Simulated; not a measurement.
## HfO2 (Fm-3m): ε0 along the axis against strain, fitted and tested on a withheld row

System: HfO2 (Fm-3m), 2 O and 1 Hf in the cell. From the study “HfO2 (Fm-3m) under uniaxial strain along [001]”.

Method: DFT PBEsol, scalar-relativistic, plane waves, PAW; PAW set soft_1. Settings shared by all rows: cutoff 420 eV. Spin-orbit coupling is left out, which can matter for the heavy elements here. The PAW files were made for PBE; the program adapts parts of them to the functional of the run, but their partial waves stay those of PBE, an approximation that was not tested in this session. Only the zone centre was solved, so an instability at another wavevector cannot show here.

Stress is positive in compression; energies are extrapolated to zero smearing, and E0 is that at rest; the edges not held and the atoms are relaxed in each cell.

The table, with one value held back:

| strain (%) | ε0 along the axis |
| --- | --- |
| -4 | 29.53 |
| -3 | 30.76 |
| -2 | 32.31 |
| -1 | ? |
| 0 | 36.70 |
| 1 | 39.75 |
| 2 | 43.62 |
| 3 | 48.70 |
| 4 | 55.56 |

Choose a law, fit it, and give the withheld ε0 along the axis (strain = -1 %).

**Law.** No simple law fixes how ε0 follows the strain; it is smooth while the state stays the same, so a cubic is fitted. In symbols, ε0 = c0 + c1 x + c2 x² + c3 x³, x in %.

**Fit.** Least squares on 8 rows gives c0 = 36.5627, c1 = 2.685, c2 = 0.36794 and c3 = 0.035314.

| strain (%) | computed | fit | computed − fit |
| --- | --- | --- | --- |
| -4 | 29.53 | 29.450 | 0.080 |
| -3 | 30.76 | 30.866 | -0.106 |
| -2 | 32.31 | 32.382 | -0.072 |
| 0 | 36.70 | 36.563 | 0.137 |
| 1 | 39.75 | 39.651 | 0.099 |
| 2 | 43.62 | 43.687 | -0.067 |
| 3 | 48.70 | 48.883 | -0.183 |
| 4 | 55.56 | 55.450 | 0.110 |

At zero strain ε0 changes by 7.34 % for each percent of strain.

**Prediction.** At strain = -1 % the law predicts 34.210. The computed value is 34.26, 0.050 above the prediction (0.1 % of it). The row lies between fitted rows, so this is an interpolation. The miss is smaller than the rms residual of the fit, 0.113.

Wall times in the study that this comes from, which may hold more runs than are used here (PBEsol, HfO2, 3 atoms, cutoff 420 eV), all on 4 threads of Arm Neoverse V2, shared host:

| run | k-mesh | runs | wall time |
| --- | --- | --- | --- |
| cell relaxation | 6×6×6 | 1 | 1.3 s |
| cell relaxation | 8×8×8 | 10 | 1.2 to 3.6 s each |
| DFPT phonons | 8×8×8 | 9 | 8.8 to 43 s each |

[Hosts, paths, dates, database ids (printed as entryN), source tags and the programs' standing remarks are cut or masked in the printed files.]
